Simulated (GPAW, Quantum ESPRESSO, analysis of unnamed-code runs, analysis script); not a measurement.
# Calculated records

**Li2O (Fm-3m):Li_i (8-fold void), transition levels from a 81-atom cell (GPAW)**

The cell holds 82 atoms: 55 Li and 27 O. Cell: a = 9.719 Å, b = 9.719 Å, c = 9.719 Å, α = 60.0°, β = 60.0°, γ = 60.0°. It derives from Li2O (space group Fm-3m). Nearest the centre at fractional (0.167, 0.833, 0.833): Li82 at 0.01 Å, Li26 at 2.12 Å, Li16 at 2.12 Å, Li25 at 2.12 Å, Li20 at 2.12 Å, Li53 at 2.12 Å, Li79 at 2.13 Å, Li22 at 2.13 Å.

| Property | Result |
| --- | --- |
| method | GPAW plane-wave PAW DFT, PBEsol; relaxation of all atoms of a defect supercell (and 2 further levels or steps) |
| program | GPAW 26.7.0 and analysis script |
| settings of one run | k points one point (1/4, 1/4, 1/4), mode pw, nbands 117, convergence density: 1e-05, forces: 0.001, cutoff 550 eV, ecut scale 550, cell from relaxed with Quantum ESPRESSO at this level in an earlier run |
| cost | 3 runs, 8.4 min in all on 4 MPI ranks of Arm Neoverse V1, shared host (the runs of this entry) |
| notes | Of the steps between neighbouring charges, (+1/0) (5.15 eV) and (0/−1) (5.62 eV) lie outside the gap. Where such a step puts a carrier into a host band, it costs more at these k-points than at the band edge (no band-filling term is applied), and its value means little; where the carrier stays bound, the too small gap or a large relaxation puts the step outside. Limits: one k-point off the zone centre stands for the whole zone; PBEsol makes the gap too small and tends to spread out bound carriers. |
| gap of the host | 4.87 eV |
| formation energy at charge plus 1, Fermi level at the valence top, the exchanged atoms from their elements | -1.47 eV |

With GPAW, Li_i (8-fold void) has no stable level inside the gap between charges −1 and +1 (the lowest state changes at (+1/0) 5.15 and (0/−1) 5.62 eV), in a gap of 4.87 eV. The largest correction, 0.323 eV at charge +1, is 0.323 eV from the point charge and -0.001 eV from the shift.

[Hosts, paths, dates, database ids (printed as entryN), source tags and the programs' standing remarks are cut or masked in the printed files.]

[This study's Quantum ESPRESSO runs used version 7.5.]
